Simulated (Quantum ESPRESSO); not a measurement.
**Near-edge structure at the Al K edge of GdAl (Pm-3m)**

What does one-electron theory with a core hole give for the Al K edge of GdAl (Pm-3m)?

Calculated with Quantum ESPRESSO 7.5; X-ray absorption near-edge structure, plane-wave PAW LDA, one-electron final states by a Lanczos continued fraction, without spin-orbit coupling.

### Step 1. Set-up

It takes space group Pm-3m (No. 221, cubic). The conventional cell has a = 3.628 Å, b = 3.628 Å, c = 3.628 Å, α = 90.00°, β = 90.00°, γ = 90.00°. Gd has 8 Al at 3.14 Å nearest. Al has 8 Gd at 3.14 Å nearest. Farther neighbours are not listed.

### Step 2. The field without a hole

A plain self-consistent run shows whether there is a gap, which decides the set-up of the core-hole run.

The input, scf.in:

```
&control
   calculation='scf', prefix='x', pseudo_dir='../pp', outdir='tmp', tprnfor=.true.
/
&system
   ibrav=0, nat=2, ntyp=2, nbnd=11
   ecutwfc=40, ecutrho=250
   occupations='smearing', smearing='mv', degauss=0.015
/
&electrons
   conv_thr=2.0e-08, electron_maxstep=120
   mixing_beta=0.5
/
ATOMIC_SPECIES
Gd 1.0 Gd.lda-spdn-kjpaw.UPF
Al3 1.0 Al.lda-nl-kjpaw.UPF
CELL_PARAMETERS angstrom
  3.62796413 0.00000000 0.00000000
  0.00000000 3.62796413 0.00000000
  0.00000000 0.00000000 3.62796413
ATOMIC_POSITIONS crystal
Gd   0.00000000 0.00000000 0.00000000
Al3  0.50000000 0.50000000 0.50000000
K_POINTS automatic
7 7 7 0 0 0
```

The input, Gd.lda-spdn-kjpaw.ld1.in:

```
&input
   title='Gd', zed=64., rel=1, iswitch=3, dft='PZ',
   config='[Xe] 4f7.0 5d1.0 6s1.5 6p0.5'
/
&inputp
   file_pseudopw='Gd.lda-spdn-kjpaw.UPF', author='',
   lpaw=.true.,
   pseudotype=3,
   lloc=-1,
   rcloc=2.0,
   which_augfun='PSQ',
   rmatch_augfun_nc=.true.,
   nlcc=.true.,
   new_core_ps=.true.,
   rcore=1.1,
   tm=.true.,
   lgipaw_reconstruction=.true., use_paw_as_gipaw=.true.
/
6
5S  1  0  2.00  0.00  1.30  1.70  0.0
6S  2  0  1.50  0.00  1.30  1.70  0.0
5P  2  1  6.00  0.00  1.30  1.80  0.0
6P  3  1  0.50  0.00  1.30  1.80  0.0
5D  3  2  1.00  0.00  1.30  2.00  0.0
5D  3  2  0.00  2.00  1.30  2.00  0.0
```

The input, Al.lda-nl-kjpaw.ld1.in:

```
&input
   title='Al', zed=13., rel=1, iswitch=3, dft='PZ',
   config='[Ne] 3s2 3p1 3d-1'
/
&inputp
   file_pseudopw='Al.lda-nl-kjpaw.UPF', author='',
   lpaw=.true.,
   pseudotype=3,
   lloc=2,
   which_augfun='PSQ',
   rmatch_augfun_nc=.true.,
   nlcc=.true.,
   new_core_ps=.true.,
   rcore=1.8,
   tm=.true.,
   lgipaw_reconstruction=.true., use_paw_as_gipaw=.true.
/
5
3S  1  0  2.00  0.00  1.50  1.90  0.0
3S  1  0  0.00  6.00  1.50  1.90  0.0
3P  2  1  1.00  0.00  1.50  1.90  0.0
3P  2  1  0.00  3.50  1.50  1.90  0.0
3D  3  2  0.00  1.00  1.90  1.90  0.0
```

Run with:

```bash
OMP_NUM_THREADS=1 mpirun --oversubscribe --bind-to none -np 4 pw.x -nk 4 -in scf.in > scf.out
```

What it wrote:

```text
     [... banner and references ...]
using ibrav=0 with symmetry is DISCOURAGED, use correct ibrav instead

     G-vector sticks info
     --------------------

     Using Slab Decomposition

     bravais-lattice index     =            0
     lattice parameter (alat)  =       6.8559  a.u.
     unit-cell volume          =     322.2445 (a.u.)^3
     number of atoms/cell      =            2
     number of atomic types    =            2
     number of electrons       =        14.00
     number of Kohn-Sham states=           11
     kinetic-energy cutoff     =      40.0000  Ry
     charge density cutoff     =     250.0000  Ry
     scf convergence threshold =      2.0E-08
     mixing beta               =       0.5000
     number of iterations used =            8  plain     mixing
     Exchange-correlation= SLA  PZ   NOGX NOGC
                           (   1   1   0   0   0   0   0)

     celldm(1)=   6.855859  celldm(2)=   0.000000  celldm(3)=   0.000000
     celldm(4)=   0.000000  celldm(5)=   0.000000  celldm(6)=   0.000000

     crystal axes: (cart. coord. in units of alat)
               a(1) = (   1.000000   0.000000   0.000000 )
               a(2) = (   0.000000   1.000000   0.000000 )
               a(3) = (   0.000000   0.000000   1.000000 )

     reciprocal axes: (cart. coord. in units 2 pi/alat)
               b(1) = (  1.000000  0.000000  0.000000 )
               b(2) = (  0.000000  1.000000  0.000000 )
               b(3) = (  0.000000  0.000000  1.000000 )

     PseudoPot. #1 for Gd:     Pseudo is Projector augmented-wave + core cor, Zval = 11.0

     PseudoPot. #2 for Al:     Pseudo is Projector augmented-wave + core cor, Zval =  3.0

     atomic species   valence    mass     pseudopotential
     Gd               11.00     1.00000     Gd( 1.00)
     Al3               3.00     1.00000     Al( 1.00)

     48 Sym. Ops., with inversion, found

   Cartesian axes

     site n.     atom                  positions (alat units)
         1        Gd     tau(   1) = (   0.0000000   0.0000000   0.0000000  )
         2        Al3    tau(   2) = (   0.5000000   0.5000000   0.5000000  )

     number of k points=    20  Marzari-Vanderbilt smearing, width (Ry)=  0.0150
                       cart. coord. in units 2pi/alat
        k(    1) = (   0.0000000   0.0000000   0.0000000), wk =   0.0058309
        k(    2) = (   0.0000000   0.0000000   0.1428571), wk =   0.0349854
        k(    3) = (   0.0000000   0.0000000   0.2857143), wk =   0.0349854
        k(    4) = (   0.0000000   0.0000000   0.4285714), wk =   0.0349854
        k(    5) = (   0.0000000   0.1428571   0.1428571), wk =   0.0699708
[...]
k(   18) = (   0.2857143   0.2857143   0.4285714), wk =   0.1399417
        k(   19) = (   0.2857143   0.4285714   0.4285714), wk =   0.1399417
        k(   20) = (   0.4285714   0.4285714   0.4285714), wk =   0.0466472

     Dense  grid:    21559 G-vectors     FFT dimensions: (  36,  36,  36)

     Smooth grid:    11067 G-vectors     FFT dimensions: (  27,  27,  27)

     Initial potential from superposition of free atoms

     starting charge      13.9774, renormalised to      14.0000
     Starting wfcs are   17 randomized atomic wfcs
     Checking if some PAW data can be deallocated...

     per-process dynamical memory:    25.0 Mb

     Self-consistent Calculation

     iteration #  1     ecut=    40.00 Ry     beta= 0.50
     Davidson diagonalization with overlap
     ethr =  1.00E-02,  avg # of iterations =  2.2

     Threshold (ethr) on eigenvalues was too large:
     Diagonalizing with lowered threshold

     Davidson diagonalization with overlap
     ethr =  7.21E-05,  avg # of iterations =  4.2

     total energy              =    -579.56245303 Ry
     estimated scf accuracy    <       0.01271537 Ry

     iteration #  2     ecut=    40.00 Ry     beta= 0.50
     Davidson diagonalization with overlap
     ethr =  9.08E-05,  avg # of iterations =  1.4

     total energy              =    -579.56243496 Ry
     estimated scf accuracy    <       0.00188322 Ry

     iteration #  3     ecut=    40.00 Ry     beta= 0.50
     Davidson diagonalization with overlap
     ethr =  1.35E-05,  avg # of iterations =  2.2

     total energy              =    -579.56258468 Ry
     estimated scf accuracy    <       0.00006974 Ry

     iteration #  4     ecut=    40.00 Ry     beta= 0.50
     Davidson diagonalization with overlap
     ethr =  4.98E-07,  avg # of iterations =  3.8

     total energy              =    -579.56259870 Ry
     estimated scf accuracy    <       0.00000248 Ry

     iteration #  5     ecut=    40.00 Ry     beta= 0.50
     Davidson diagonalization with overlap
     ethr =  1.77E-08,  avg # of iterations =  3.5

     total energy              =    -579.56259967 Ry
     estimated scf accuracy    <       0.00000013 Ry

     iteration #  6     ecut=    40.00 Ry     beta= 0.50
     Davidson diagonalization with overlap
     ethr =  9.60E-10,  avg # of iterations =  2.8

     total energy              =    -579.56259970 Ry
     estimated scf accuracy    <       0.00000006 Ry

     iteration #  7     ecut=    40.00 Ry     beta= 0.50
     Davidson diagonalization with overlap
     ethr =  4.16E-10,  avg # of iterations =  2.0

     End of self-consistent calculation

          k = 0.0000 0.0000 0.0000 (  1357 PWs)   bands (ev):

   -34.5705 -12.0726 -12.0726 -12.0726   1.9614   8.7082   8.7082  12.8275
    12.8277  12.8277  13.5597

          k = 0.0000 0.0000 0.1429 (  1362 PWs)   bands (ev):

   -34.5664 -12.1558 -12.0651 -12.0651   2.2625   8.5740   8.8591  11.8563
    11.8563  12.3673  13.6465

          k = 0.0000 0.0000 0.2857 (  1370 PWs)   bands (ev):

   -34.5571 -12.3369 -12.0482 -12.0482   3.0988   7.5726   9.2564  10.8782
    10.8782  12.8883  13.8574

          k = 0.0000 0.0000 0.4286 (  1394 PWs)   bands (ev):

   -34.5497 -12.4767 -12.0347 -12.0347   4.3061   6.0210   9.6686  10.3411
    10.3411  14.0458  14.7466

          k = 0.0000 0.1429 0.1429 (  1370 PWs)   bands (ev):

   -34.5623 -12.1529 -12.1415 -12.0577   2.5482   8.7270   8.7448  10.8511
    11.6424  13.0713  13.1494

[...]
k = 0.2857 0.2857 0.4286 (  1378 PWs)   bands (ev):

   -34.5239 -12.3984 -12.2560 -12.2442   5.0489   7.4678   7.7800  10.4910
    11.4011  11.6473  12.6842

          k = 0.2857 0.4286 0.4286 (  1382 PWs)   bands (ev):

   -34.5168 -12.3789 -12.3761 -12.2327   5.3687   7.3896   7.4788  10.3316
    11.0112  12.5979  12.7078

          k = 0.4286 0.4286 0.4286 (  1379 PWs)   bands (ev):

   -34.5097 -12.3602 -12.3567 -12.3567   6.1071   7.0116   7.0116   8.8861
    12.7566  13.1233  13.1233

     the Fermi energy is     9.5841 ev

!    total energy              =    -579.56259971 Ry
     total all-electron energy =    -23011.415321 Ry
     estimated scf accuracy    <          5.0E-10 Ry
     smearing contrib. (-TS)   =      -0.00055478 Ry
     internal energy E=F+TS    =    -579.56204493 Ry

     The total energy is F=E-TS. E is the sum of the following terms:
     one-electron contribution =     -13.06513545 Ry
     hartree contribution      =      12.55341111 Ry
     xc contribution           =     -65.09436719 Ry
     ewald contribution        =     -61.52058717 Ry
     one-center paw contrib.   =    -452.43536623 Ry

     convergence has been achieved in   7 iterations

     Forces acting on atoms (cartesian axes, Ry/au):

     atom    1 type  1   force =     0.00000000    0.00000000    0.00000000
     atom    2 type  2   force =     0.00000000    0.00000000    0.00000000

     Total force =     0.000000     Total SCF correction =     0.000000

     XML data file, charge density, pseudopotentials, collected wavefunctions

=------------------------------------------------------------------------------=
   JOB DONE.
=------------------------------------------------------------------------------=
```

Elapsed: 1.9 s, on 4 MPI ranks of AMD EPYC 9R45, shared host; peak memory 0.08 GiB; 6.7 s of CPU time.

Absorbing atoms carry a label of their own (element plus a letter or digit), as the spectrum program needs them as separate species.

On this mesh the highest filled and lowest empty levels lie 0.33 eV apart, but the smearing tails reach them, so the set-up went on as for a metal, with the excited electron kept in a neutral cell.

### Step 3. Spectrum without a core hole, Al atom 2

This cheap baseline ignores the attraction of the hole: it shows the absorber's empty states as they are in the ground state.

The absorber has 8 Gd at 3.14 Å and 6 Al at 3.63 Å (cube and octahedron, as in bcc, site symmetry m-3m).

The input, xspectra.in:

```
&input_xspectra
   calculation='xanes_dipole', edge='K'
   prefix='x', outdir='tmp', xiabs=2, xe0=9.5841
   xonly_plot=.false., x_save_file='xanes.sav'
   xniter=3000, xcheck_conv=20, xerror=0.005
   xcoordcrys=.false., xepsilon(1)=1, xepsilon(2)=0, xepsilon(3)=0
/
&plot
   xnepoint=413, xemin=-10, xemax=45, terminator=.true., cut_occ_states=.true.
   xgamma=0.4
/
&pseudos
   filecore='../Al.wfc'
/
&cut_occ
   cut_desmooth=0.1, cut_stepl=0.05, cut_stepu=0.05, cut_ierror=1e-5
/
8 8 8 0 0 0
```

Run with:

```bash
OMP_NUM_THREADS=1 mpirun --oversubscribe --bind-to none -np 4 xspectra.x -nk 4 -in xspectra.in > xspectra.out
```

What it wrote:

```text
     [... banner and references ...]
Reading input_file

     calculation: xanes_dipole

     xepsilon  [cartesian coordinates]:   1.000000   0.000000   0.000000

     xonly_plot: FALSE
        => complete calculation: Lanczos + spectrum plot

     filecore (core-wavefunction file): ../Al.wfc

     main plot parameters:
        cut_occ_states: TRUE
        gamma_mode:  constant
        -> using xgamma [eV]:  0.40
        xemin [eV]: -10.00
        xemax [eV]:  45.00
        xnepoint:  413
        xe0 [eV]:   9.584100 (energy zero read in input file)

[...]
Results of STEP 1 successfully written in x_save_file
     x_save_file name:
     ->  xanes.sav
     x_save_file version:  2

     ... End STEP 1 ...

     ... Begin STEP 2 ...

     The spectrum is calculated using the following parameters:
        xe0 [eV]:    9.5841
        the occupied states are elimintate from the spectrum
        xemin [eV]: -10.00
        xemax [eV]:  45.00
        xnepoint:  413
        constant broadening parameter [eV]:    0.400
        Core level energy [eV]:  -1559.
         (from electron binding energy of neutral atoms in X-ray data booklet)

     Cross-section successfully written in xanes.dat

     ... End STEP 2 ...

                                END JOB XSpectra
```

Run time: 9 s. Hardware: 4 MPI ranks; peak memory 0.09 GiB.

The Al K spectrum, Al atom 2, no core hole (energy from the energy zero of the input (xe0, at the border of filled and empty states); intensity scaled to a mean of 1 over the first 20 eV; the points at xe0, where the cut of filled states can leave a spike, are interpolated):

```
E (eV)  intensity
  -2.0       0.06
  -1.0       0.10
   0.0       0.40
   1.0       1.08
   2.0       0.73
   3.0       0.47
   4.0       0.55
   5.0       0.89
   6.0       1.15
   7.0       1.25
   8.0       1.33
   9.0       1.43
  10.0       1.46
  11.0       1.19
  12.0       1.19
  13.0       0.90
  14.0       0.92
  15.0       0.74
  16.0       0.51
  17.0       0.81
  18.0       1.23
  19.0       1.21
  20.0       1.08
  21.0       1.30
  22.0       1.35
  23.0       1.24
  24.0       1.12
  25.0       1.16
  26.0       1.23
  27.0       1.29
  28.0       0.95
  29.0       0.80
  30.0       0.63
  31.0       0.63
  32.0       0.66
```

Main maxima below 24 eV (height): 1.2 eV (1.11), 7.6 eV (1.39), 9.6 eV (1.74), 11.6 eV (1.34), 19.5 eV (1.37), 21.5 eV (1.48) and 23.4 eV (1.30). A K edge sees empty p states on the absorber.

### Step 4. Another broadening

The final state's lifetime shortens with energy, so measured features broaden above the edge; the saved Lanczos coefficients are redrawn with a width that grows.

The input, xspectra_plot.in:

```
&input_xspectra
   calculation='xanes_dipole', edge='K'
   prefix='x', outdir='tmp', xiabs=2, xe0=9.5841
   xonly_plot=.true., x_save_file='xanes.sav'
   xniter=3000, xcheck_conv=20, xerror=0.005
   xcoordcrys=.false., xepsilon(1)=1, xepsilon(2)=0, xepsilon(3)=0
/
&plot
   xnepoint=413, xemin=-10, xemax=45, terminator=.true., cut_occ_states=.true.
   gamma_mode='variable', gamma_energy(1)=4, gamma_energy(2)=25, gamma_value(1)=0.3, gamma_value(2)=2.5
/
&pseudos
   filecore='../Al.wfc'
/
&cut_occ
   cut_desmooth=0.1, cut_stepl=0.05, cut_stepu=0.05, cut_ierror=1e-5
/
8 8 8 0 0 0
```

Run with:

```bash
OMP_NUM_THREADS=1 xspectra.x -in xspectra_plot.in > xspectra_plot.out
```

What it wrote:

```text
     [... banner and references ...]
Reading input_file
     -------------------------------------------------------------------------

     calculation: xanes_dipole

     xonly_plot: TRUE
        => only the spectrum plot

     main plot parameters:
        cut_occ_states: TRUE
        gamma_mode:  variable
        -> first, constant up to point ( 4.00, 0.30) [eV]
        -> then, linear up to point (25.00, 2.50) [eV]
        -> finally, constant up to xemax
        xemin [eV]: -10.00
        xemax [eV]:  45.00
        xnepoint:  413
[...]
xemin [eV]: -10.00
        xemax [eV]:  45.00
        xnepoint:  413
        energy-dependent broadening parameter:
         -> first, constant up to point ( 4.00, 0.30) [eV]
         -> then, linear up to point (25.00, 2.50) [eV]
         -> finally, constant up to xemax
        Core level energy [eV]:  -1559.
         (from electron binding energy of neutral atoms in X-ray data booklet)

     Cross-section successfully written in xanes.dat

     -------------------------------------------------------------------------
                                END JOB XSpectra
     -------------------------------------------------------------------------
[key lines of the parts left out:]
Fermi level [eV]:   9.6895
```

It took 3.4 s on 1 MPI rank; peak memory 0.07 GiB.

With a Lorentzian half width 0.3 eV up to 4 eV, rising linearly to 2.5 eV at 25 eV, the maxima are 1.2 eV (1.22), 3.6 eV (0.58), 9.5 eV (1.45) and 21.8 eV (1.16).

### Step 5. Supercell without a hole, the energy reference

The photon energy needs a difference of total energies, so the cell and mesh of the coming hole run are first run without a hole.

The input, scf.in:

```
&control
   calculation='scf', prefix='x', pseudo_dir='../pp', outdir='tmp', tprnfor=.true.
/
&system
   ibrav=0, nat=8, ntyp=2, nbnd=34
   ecutwfc=40, ecutrho=250
   occupations='smearing', smearing='mv', degauss=0.015
/
&electrons
   conv_thr=8.0e-08, electron_maxstep=120
   mixing_beta=0.5
/
ATOMIC_SPECIES
Gd 1.0 Gd.lda-spdn-kjpaw.UPF
Al 1.0 Al.lda-nl-kjpaw.UPF
CELL_PARAMETERS angstrom
  3.62796413 3.62796413 3.62796413
  -3.62796413 3.62796413 -3.62796413
  -3.62796413 -3.62796413 3.62796413
ATOMIC_POSITIONS crystal
Gd   0.00000000 0.00000000 0.00000000
Gd   0.00000000 0.50000000 0.50000000
Gd   0.50000000 0.00000000 0.50000000
Gd   0.50000000 0.50000000 0.00000000
Al   0.50000000 0.00000000 0.00000000
Al   0.50000000 0.50000000 0.50000000
Al   0.00000000 0.00000000 0.50000000
Al   0.00000000 0.50000000 0.00000000
K_POINTS automatic
5 5 5 0 0 0
```

Run with:

```bash
OMP_NUM_THREADS=1 mpirun --oversubscribe --bind-to none -np 4 pw.x -nk 4 -in scf.in > scf.out
```

What it wrote:

```text
     [... banner and references ...]
[banner, memory and clock lines left out]
Found identity + (  0.0000 -0.5000 -0.5000) symmetry
     This is a supercell, fractional translations are disabled
     using ibrav=0 with symmetry is DISCOURAGED, use correct ibrav instead

     G-vector sticks info

     bravais-lattice index     =            0
     lattice parameter (alat)  =      11.8747  a.u.
     unit-cell volume          =    1288.9781 (a.u.)^3
[...]
atom    1 type  1   force =    -0.00000000   -0.00000000   -0.00000000
     atom    2 type  1   force =     0.00000000   -0.00000000   -0.00000000
     atom    3 type  1   force =     0.00000000    0.00000000    0.00000000
[...]
atom    7 type  2   force =    -0.00000000    0.00000000   -0.00000000
     atom    8 type  2   force =     0.00000000   -0.00000000   -0.00000000

     Total force =     0.000000     Total SCF correction =     0.000000

     XML data file, charge density, pseudopotentials, collected wavefunctions
[key lines of the parts left out:]
!    total energy              =   -2318.24969881 Ry
the Fermi energy is     9.5418 ev
convergence has been achieved in   9 iterations
```

Elapsed: 8 s, on 4 MPI ranks; peak memory 0.19 GiB; 31 s of CPU time.

Reference energy: -1252345.011 eV with the cores included.

(Continued in part 2 of 4.)

[Banner, clock and machine lines of the logs are left out without a mark of their own.]

[Logs are printed without paths, hosts, clocks, repeated set-up lines and the standing remarks that a program may print on its own settings, such as how far it seeks lower states.]

[Hosts, paths, dates, database ids (printed as entryN), source tags and the programs' standing remarks are cut or masked in the printed files.]

[Lists of maxima count a maximum above −3 eV only where it reaches 4 % of the highest in the window and stands out from its surroundings by 2 % of it (1.5 % where it reaches 55 %); shoulders and weaker maxima are passed over, and of the rest the first, up to two pre-edge ones and the few strongest are named.]
